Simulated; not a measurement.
**GaS (layers cut from the bulk crystal): band gap by G0W0 on PBE**

Aim: the quasiparticle gap of GaS (layers cut from the bulk crystal), starting from PBE.

Program: an electronic-structure code. Level of theory: PBE, then G0W0 on it, plane waves, PAW. Results are calculated unless marked as measured.

### Step 1. The structure

The cell holds 4 atoms: 2 S and 2 Ga. Cell: a = 3.585 Å, b = 3.585 Å, c = 36.500 Å, α = 90.0°, β = 90.0°, γ = 120.0°. It derives from GaS. Vacuum lies along c.

The start is a generated structure, not a measured one. At the settings of the band run the largest force is still 0.08 eV/Å. The Coulomb interaction is cut off across the vacuum.

### Step 2. Relaxation

The structure is relaxed first.

This step: DFT, PBE-D3(BJ), plane waves, PAW; PAW set soft_1.

input.yaml

```yaml
crystal:
  lattice:
    - [3.585, 0.0, 0.0]
    - [-1.7925, 3.1047010726, 0.0]
    - [0.0, 0.0, 36.5]
  atoms:
    - { symbol: S, position: [0.66666667, 0.33333333, 0.4363013671] }
    - { symbol: Ga, position: [0.33333333, 0.66666667, 0.4660273933] }
    - { symbol: Ga, position: [0.33333333, 0.66666667, 0.5339726067] }
    - { symbol: S, position: [0.66666667, 0.33333333, 0.5636986329] }
  periodic: [true, true, false]
kpoints:
  mp_grid: { grid: [6, 6, 1] }
hamiltonian:
  xc: pbe
  dispersion: d3bj
  pseudopotentials: { kind: paw, paw: { folder: soft_1 } }
scf:
  occupations: { method: fermi_dirac, width: 0.02 }
relax:
  f_tol: 0.01
  max_steps: 100
  cell: {}
```

Started as:

```sh
$ dft run input.yaml --threads 4 --pin off --max-ram 17510MiB --backend cpu --events-out ev --progress --plain --runs-dir out
```

Numbers of over 12 decimals in the logs are rounded to 6 here.

The program printed:

```text
Engine: dft, aarch64-unknown-linux-gnu
Pseudopotentials: kind: paw
Pseudopotential: S, paw, valence charge 6, recommended cutoff 420 eV (normal), soft_1/S.paw
Pseudopotential: Ga, paw, valence charge 13, recommended cutoff 420 eV (normal), soft_1/Ga.paw
Functional definition: PBE
  parameter kappa = 0.804
  parameter beta = 0.066725
  exchange = pbe_x(kappa = kappa, mu = beta*pi^2/3)
  correlation = pbe_c(beta = beta)
Crystal: 4 atoms, lattice volume = 406.258 Å³
Basis set: ecut = 420 eV, 7795 PW (Γ), exchange–correlation on 48×48×500 points (8 copies of the dense FFT grid, shifted against one another)
Bands: 23, of which v1, the nominal top of the filled ones, is band 19 counted from 1 (18 counted from 0)
Symmetry: 12 space group operations
Space group: P-6m2 (ITA 187), of the structure as read, at distance tolerance 7.4e-5 Å
k-points: 7 of 36 (time reversal used)
Non-local potential: S, projectors of the file, l = 0: 2, l = 1: 2, l = 2: 1
Non-local potential: Ga, projectors of the file, l = 0: 2, l = 1: 2, l = 2: 3, l = 3: 1
PAW form: soft (Blöchl's): semilocal exchange-correlation on the pseudo side does not see the compensation charge
PAW one-centre angular grid: S, 110 points (default); XC on 64 Gauss nodes
PAW one-centre angular grid: Ga, 590 points (default); XC on 64 Gauss nodes
Initial density: superposition of atomic densities (neutral atoms: chi_scale 0, normalization atom)
Initial wavefunctions: pseudopotential atomic-orbital guess
Functional: x = pbe(κ = 0.804, μ = 0.219515), c = pbe(β = 0.066725)
SCF iter   1: F=—  HF=-9374.067684 eV  |F-HF|=—  |Δ(HF+E_count)|=         —  Δρ=2.04e-2  dr2=1.93e0  ethr=3.10e-3  ⟨swp⟩=13.9  Hψ=1215  notcnv=0
preconditioner: auto → Resta (q_TF=auto, 1.838 Å⁻¹)  ε∞=1.7  [insulator: Δε(μ)=2.692 eV  Ē_g=13.762 eV  σ=0.020 eV  W_gap=1.00  n_scr=20 (ndim 8)  ℏωp=11.4 eV  f_vac=0.763  D(μ)=0.00/eV (n_scr^D=0)  ε∞_Penn≈1.7  vacuum switching on, ρ_ref=1.4e-2 e/Å³]
SCF iter   2: F=—  HF=-9373.674601 eV  |F-HF|=—  |Δ(HF+E_count)|=   3.93e-1  Δρ=1.07e-2  dr2=4.67e-1  ethr=3.10e-3  ⟨swp⟩=5.0  Hψ=477  notcnv=0
SCF iter   3: F=—  HF=-9373.641521 eV  |F-HF|=—  |Δ(HF+E_count)|=   3.31e-2  Δρ=4.95e-3  dr2=1.45e-1  ethr=1.23e-3  ⟨swp⟩=4.7  Hψ=410  notcnv=0
SCF iter   4: F=—  HF=-9373.622253 eV  |F-HF|=—  |Δ(HF+E_count)|=   1.93e-2  Δρ=1.56e-3  dr2=5.36e-3  ethr=3.81e-4  ⟨swp⟩=4.9  Hψ=422  notcnv=0
SCF iter   5: F=—  HF=-9373.623191 eV  |F-HF|=—  |Δ(HF+E_count)|=   9.37e-4  Δρ=1.64e-4  dr2=8.73e-5  ethr=1.41e-5  ⟨swp⟩=2.7  Hψ=332  notcnv=0
SCF iter   6: F=—  HF=-9373.623365 eV  |F-HF|=—  |Δ(HF+E_count)|=   1.75e-4  Δρ=5.43e-5  dr2=7.54e-6  ethr=2.30e-7  ⟨swp⟩=3.0  Hψ=370  notcnv=0
SCF iter   7: F=—  HF=-9373.623368 eV  |F-HF|=—  |Δ(HF+E_count)|=   2.44e-6  Δρ=1.67e-5  dr2=1.68e-6  ethr=1.98e-8  ⟨swp⟩=2.9  Hψ=364  notcnv=0
SCF iter   8: F=—  HF=-9373.623368 eV  |F-HF|=—  |Δ(HF+E_count)|=   2.80e-7  Δρ=6.30e-6  dr2=2.69e-7  ethr=4.42e-9  ⟨swp⟩=2.4  Hψ=321  notcnv=0
SCF iter   9: F=-9373.623368 eV  HF=-9373.623368 eV  |F-HF|=2.57e-9  |Δ(HF+E_count)|=   1.35e-8  Δρ=1.51e-6  dr2=1.45e-8  ethr=2.63e-10  ⟨swp⟩=7.0  Hψ=802  notcnv=0
SCF 1 converged in 9 iterations: F = -9373.623368 eV  dr2 = 1.45e-8
  greatest PAW one-centre occupation: 0.995 electrons in one spin orbital (limit 2), on the Ga atom at site 2 (counted from 0), in its partial waves of l = 2
relax step   1: F+E_penalty+E_count = -9373.62336815 eV  Δ(F+E_penalty+E_count) = +0.000e0 eV  max|allowed force component| = 2.768e-1 eV/Å  Δτ_max = 0.0000 Å  P = +0.481 N/m  Ω = 406.258 Å³  fix = [c, alpha, beta]  reactions: c +0.000 N/m  (9 SCF iters, dr2 threshold 1.00e-7 eV, accepted)
[...]
relax step   2: F+E_penalty+E_count = -9373.62734124 eV  Δ(F+E_penalty+E_count) = -3.973e-3 eV  max|allowed force component| = 2.935e-2 eV/Å  Δτ_max = 0.0145 Å  P = +0.201 N/m  Ω = 407.023 Å³  energy of the carried Pulay correction = -3.066e-5 eV  fix = [c, alpha, beta]  reactions: c +0.000 N/m  (6 SCF iters, dr2 threshold 4.00e-7 eV, accepted)
[...]
relax step   3: F+E_penalty+E_count = -9373.62749896 eV  Δ(F+E_penalty+E_count) = -1.577e-4 eV  max|allowed force component| = 1.733e-3 eV/Å  Δτ_max = 0.0007 Å  P = +0.041 N/m  Ω = 407.776 Å³  energy of the carried Pulay correction = -6.078e-5 eV  fix = [c, alpha, beta]  reactions: c +0.000 N/m  (5 SCF iters, dr2 threshold 5.38e-8 eV, accepted)
[...]
relax step   4: F+E_penalty+E_count = -9373.62756354 eV  Δ(F+E_penalty+E_count) = -6.458e-5 eV  max|allowed force component| = 1.706e-3 eV/Å  Δτ_max = 0.0000 Å  P = +0.041 N/m  Ω = 407.776 Å³  fix = [c, alpha, beta]  reactions: c +0.000 N/m  stress off target by 4.10e-2 N/m on what of the cell is left free  SCF on the basis re-selected at this cell (its energy is not comparable with the rows above)  (8 SCF iters)
basis re-selected at this cell: Δ(F+E_penalty+E_count) = -6.458e-5 eV, ΔP = -0.000 N/m vs the last step (what re-selecting the basis moved, of the pressure what is left beyond the Pulay correction that the steps carried, after the strain that the cell walked since its last selection, with what the two solves' SCF thresholds leave and, on support functions, any second-order correction that the steps lacked; it is no measure of the basis error at this ecutwfc). The dense FFT grid was sized anew with the basis: this SCF ran on 25×25×250 points, the steps before it on 24×24×250, so part of this shift can come from that change (see relax.cell in the input reference). [rest of the remark cut]
SCF converged after 8 iterations
Free energy (F): -9373.627564 eV
Harris-Foulkes:  -9373.627564 eV  (|F-HF|=5.12e-9)
Internal energy: -9373.627564 eV  (E = F + TS)
E sigma→0 (E₀):  -9373.627564 eV
Fermi energy:    -4.989813 eV
--- Per-component energies (eV) ---
  E_band       = -608.858894
  E_kinetic    = 433.657503
  E_local      = -86929.187021  (includes V_loc(G=0)·N_el)
  E_nonlocal   = -116.754416
  E_hartree    = 43556.589471
  E_xc         = -303.649945
  E_vxc        = -276.204690  (∫ρ·V_xc dr)
  E_paw        = -5200.233808  (= ΣΔE_a)
  E_vpaw       = -833.548977  (= ΣTr[D̂ρ^β])
  E_aug_tail   = -0.000427  (compensation charges beyond the density's cutoff)
  E_ewald      = 39186.790558
  E_disp       = -0.839478  (pairwise vdW)
  E_smearing   = -0.000000  (= −TS)
  E_closure    = 0.000000  (closes the sum)
  Σ components = -9373.627564   (vs F -9373.627564, Δ=0.00e0)
--- Forces (eV/Å), atoms counted from 1 ---
  atom   1  S     -0.00000000     0.00000000    -0.00023947
  atom   2  Ga     0.00000000     0.00000000    -0.00170618
  atom   3  Ga     0.00000000     0.00000000     0.00170618
  atom   4  S     -0.00000000     0.00000000     0.00023947
  max |Σ_I F_I| component: 8.79e-17 eV/Å
--- 2D stress c σ (N/m, compression-positive) ---
        0.040984       0.000000       0.000000
        0.000000       0.040984      -0.000000
        0.000000      -0.000000       0.000000
  P = ½ c Tr σ = 0.0410 N/m
--- Relaxed structure (3 steps of the walk, 3 accepted, 1 SCFs on fresh bases) ---
  F+E_penalty+E_count = -9373.62756354 eV   max|allowed force component| = 1.706e-3 eV/Å   (the final SCF, on the basis selected at the relaxed cell)
  cell:  # Å, volume = 407.7761 Å³
    - [3.591692, 0, 0]
    - [-1.795846, 3.110497, 0]
    - [0, 0, 36.5]
  atoms:
    - { symbol: S, position: [0.666667, 0.333333, 0.436506] }
    - { symbol: Ga, position: [0.333333, 0.666667, 0.466438] }
    - { symbol: Ga, position: [0.333333, 0.666667, 0.533562] }
    - { symbol: S, position: [0.666667, 0.333333, 0.563494] }
```

Elapsed: 5.7 s, on 4 threads of Arm Neoverse V2, shared host; peak memory 0.6 GiB.

Step by step:

| step | energy less that of the first step (eV) | largest force component (eV/Å) | volume (Å³) |
| --- | --- | --- | --- |
| 1 | 0.0000 | 0.2768 | 406.26 |
| 2 | -0.0040 | 0.0294 | 407.02 |
| 3 | -0.0041 | 0.0017 | 407.78 |
| 4* | -0.0042 | 0.0017 | 407.78 |

Relaxation steps marked * repeat the geometry before them on a plane-wave basis chosen anew for their cell, so energy and pressure can jump there.

Forces are held to the 12 operations that the run works with; a distortion that breaks them can't arise in this run.

| cell as run | before | after | change |
| --- | --- | --- | --- |
| a (Å) | 3.585 | 3.592 | +0.2 % |
| b (Å) | 3.585 | 3.592 | +0.2 % |

The atoms that moved most (Å, along periodic axes as changes of fractional coordinates times the final cell, across vacuum about the mean position):

| atom | dx | dy | dz | length |
| --- | --- | --- | --- | --- |
| Ga3 | 0.000 | 0.000 | -0.015 | 0.015 |
| Ga2 | 0.000 | 0.000 | 0.015 | 0.015 |
| S1 | 0.000 | 0.000 | 0.007 | 0.007 |
| S4 | 0.000 | 0.000 | -0.007 | 0.007 |

The relaxed structure:

```xyz
4
Lattice="3.5917 0.0000 0.0000 -1.7958 3.1105 0.0000 0.0000 0.0000 36.5000" Properties=species:S:1:pos:R:3
S     1.7958    1.0368   15.9325
Ga    0.0000    2.0737   17.0250
Ga    0.0000    2.0737   19.4750
S     1.7958    1.0368   20.5675
```

### Step 3. Bands along the symmetry lines

Levels along a band path and on the mesh show where this functional puts the band edges.

This step: DFT, PBE, plane waves, PAW; PAW set soft_1.

The cell differs from the one that the last finished run ended in (c 36.500 → 32.500 Å).

input.yaml

```yaml
crystal:
  lattice:
    - [3.5916923654, 0.0, 0.0]
    - [-1.7958461827, 3.110496831, 0.0]
    - [0.0, 0.0, 32.5]
  atoms:
    - { symbol: S, position: [0.6666666667, 0.3333333333, 0.4286918866] }
    - { symbol: Ga, position: [0.3333333333, 0.6666666667, 0.4623077254] }
    - { symbol: Ga, position: [0.3333333333, 0.6666666667, 0.5376922746] }
    - { symbol: S, position: [0.6666666667, 0.3333333333, 0.5713081134] }
  periodic: [true, true, false]
kpoints:
  mp_grid: { grid: [6, 6, 1] }
  band_path:
    path:
      - [0, 0, 0]
      - [0.5, 0, 0]
      - [0.3333333333333, 0.3333333333333, 0]
      - [0, 0, 0]
    npoints: 10
hamiltonian:
  xc: pbe
  pseudopotentials: { kind: paw, paw: { folder: soft_1 } }
scf:
  occupations: { method: fermi_dirac, width: 0.02 }
  n_extra_bands: 5
output:
  eigenvalues: true
  forces: true
  stress: true
  write_density: true
  write_potential: true
  elf: true
  volumetric_format: npy
```

The program printed:

```text
[...]
Crystal: 4 atoms, lattice volume = 363.088 Å³
Basis set: ecut = 420 eV, 6985 PW (Γ), exchange–correlation on 50×50×450 points (8 copies of the dense FFT grid, shifted against one another)
Bands: 24, of which v1, the nominal top of the filled ones, is band 19 counted from 1 (18 counted from 0)
Symmetry: 12 space group operations
[...]
k-points: 7 of 36 (time reversal used)
[...]
SCF iter   1: F=—  HF=-9373.233259 eV  |F-HF|=—  |Δ(HF+E_count)|=         —  Δρ=2.16e-2  dr2=1.94e0  ethr=3.10e-3  ⟨swp⟩=14.4  Hψ=1292  notcnv=0
[...]
SCF iter   9: F=-9372.788085 eV  HF=-9372.788085 eV  |F-HF|=2.27e-8  |Δ(HF+E_count)|=   1.48e-7  Δρ=2.18e-6  dr2=3.21e-8  ethr=2.63e-10  ⟨swp⟩=21.9  Hψ=1985  notcnv=0
SCF 1 converged in 9 iterations: F = -9372.788085 eV  dr2 = 3.21e-8
[...]
NSCF: frozen V_eff on 31 k-points
SCF converged after 9 iterations
Free energy (F): -9372.788085 eV
[...]
Internal energy: -9372.788085 eV  (E = F + TS)
E sigma→0 (E₀):  -9372.788085 eV
Fermi energy:    -4.989937 eV
[...]
--- Forces (eV/Å), atoms counted from 1 ---
  atom   1  S      0.00000000     0.00000000    -0.07887146
  atom   2  Ga    -0.00000000     0.00000000    -0.05706109
  atom   3  Ga    -0.00000000     0.00000000     0.05706109
  atom   4  S      0.00000000     0.00000000     0.07887146
  max |Σ_I F_I| component: 1.02e-16 eV/Å
--- 2D stress c σ (N/m, compression-positive) ---
        1.317628       0.000000       0.000000
        0.000000       1.317628       0.000000
        0.000000       0.000000       0.000000
  P = ½ c Tr σ = 1.3176 N/m
--- Band table (eV; the first three rows and the last of 7) ---
  k-point 0: bands = [... 15 lower, -7.0782, -6.9812, -6.9812, -6.3727, -3.6596, -2.5908, -0.8716, -0.8716, ... 1 higher]
  k-point 1: bands = [... 15 lower, -8.2768, -7.4713, -7.3320, -6.2682, -2.7137, -2.3526, -0.9698 (-0.9698°), -0.4811, ... 1 higher]
  k-point 2: bands = [... 15 lower, -8.3850, -8.1054, -7.9093, -6.6951, -3.4968, -3.0298, -1.0817, -0.9919, ... 1 higher]
  k-point 6: bands = [... 15 lower, -9.9874, -8.4446, -7.8153, -7.6161, -3.5176, -2.3697, -1.2679, -0.4642, ... 1 higher]
  ° read free of the cell's end (the report's vacuum.weakly_bound_levels)
```

The job ended after 4.7 s (4 threads; peak memory 0.61 GiB; 18 s of CPU time).

This step gave:

```
filled bands                    : 19
gap                             : 2.537 eV
valence top at                  : k = (0.100, 0.100, 0.000)
conduction bottom at            : M
least direct gap                : 2.713 eV
cell height                     : 32.5 Å
thickness between outer atoms   : 4.635 Å
ionisation potential (top face) : 6.263 eV
electron affinity (top face)    : 3.725 eV
```

Over mesh and path the gap is 2.537 eV, from k = (0.100, 0.100, 0.000) to k = (0.500, 0.000, 0.000). The least direct gap found is 2.713 eV, at k = Γ. On the 6×6×1 mesh alone the same run gives 2.543 eV, so that mesh misses an edge of PBE: 2.543 − 2.537 = +0.006 eV.

The electronic bands at the labelled points (eV, zero at the top of the highest nominally filled band):

| point | band 16 | band 17 | band 18 | band 19 | band 20 | band 21 | band 22 | band 23 |
| --- | --- | --- | --- | --- | --- | --- | --- | --- |
| Γ | -0.82 | -0.72 | -0.72 | -0.11 | 2.60 | 3.67 | 5.39 | 5.39 |
| halfway | -2.28 | -1.55 | -1.37 | -0.10 | 3.22 | 3.57 | 5.58 | 5.58 |
| M | -2.11 | -1.89 | -1.82 | -1.20 | 2.54 | 2.79 | 4.64 | 4.86 |
| halfway | -2.93 | -2.46 | -1.66 | -1.19 | 2.99 | 3.51 | 5.10 | 5.50 |
| K | -3.72 | -2.18 | -1.55 | -1.35 | 2.75 | 3.89 | 4.99 | 5.80 |
| halfway | -2.23 | -2.17 | -1.96 | -0.16 | 3.75 | 4.01 | 5.00 | 6.05 |
| Γ | -0.82 | -0.72 | -0.72 | -0.11 | 2.60 | 3.67 | 5.39 | 5.39 |

Valence density in the ca plane at fractional y = 0.333, with atoms of S within 0.2 Å of it. It is the smooth field of the valence electrons, not physical close to the nuclei.

Ten even steps from '0' (0.0 e/Å³) to '9' (1.1 e/Å³), each cell a mean:
```
00000000000000000013565311000113565310000000
00000000000000000137999520000025999731000000
00000000000000000159539620000026935951000000
00000000000000000149869520000025968941000000
00000000000000000025897410000014798520000000
00000000000000000001333211000112333100000000
00000000000000000000111211111112111000000000
00000000000000000000011221111122110000000000
00000000000000000001122211000112221100000000
```
Columns run along c (16.0 Å, from fractional 0.20 to 0.69 of the cell), rows up along a (3.6 Å). Atoms in or near the plane, at fractional coordinates: S at (0.43, 0.67), S at (0.57, 0.67).

Electrostatic potential energy in the ca plane at fractional y = 0.333, with atoms of S within 0.2 Å of it. With pseudopotentials it is smooth inside the atoms' cores, unlike the true potential.

Values in eV, 5 rows by 16 columns, each cell a mean:
```
  0   0   0   0   0   0  -3 -25 -12  -3  -3 -12 -25  -3   0   0
  0   0   0   0   0   0  -7 -41 -23  -2  -2 -23 -41  -7   0   0
  0   0   0   0   0   0  -3 -27 -12  -3  -3 -12 -27  -3   0   0
  0   0   0   0   0   0  -1  -4  -9  -6  -6  -9  -4  -1   0   0
  0   0   0   0   0   0  -1  -4  -9  -6  -6  -9  -4  -1   0   0
```
Columns run along c (16.0 Å, from fractional 0.20 to 0.69 of the cell; values clipped at the 3rd and 97th percentile), rows up along a (3.6 Å). Atoms in or near the plane, at fractional coordinates: S at (0.43, 0.67), S at (0.57, 0.67).

[end of part 1 of 2]

[Paths, hosts, dates, memory and timing lines, banners, echoed tables and standing remarks are left out of the program output.]

[Logs are printed without paths, hosts, clocks, repeated set-up lines and the standing remarks that a program may print on its own settings, such as how far it seeks lower states.]

[Runs of the session that timed out or met a known fault of the program may be left out.]

[Cells called generated may have been cut or substituted from an entry of the Crystallography Open Database or the Materials Project.]

[Hosts, paths, dates, database ids (printed as entryN), source tags and the programs' standing remarks are cut or masked in the printed files.]
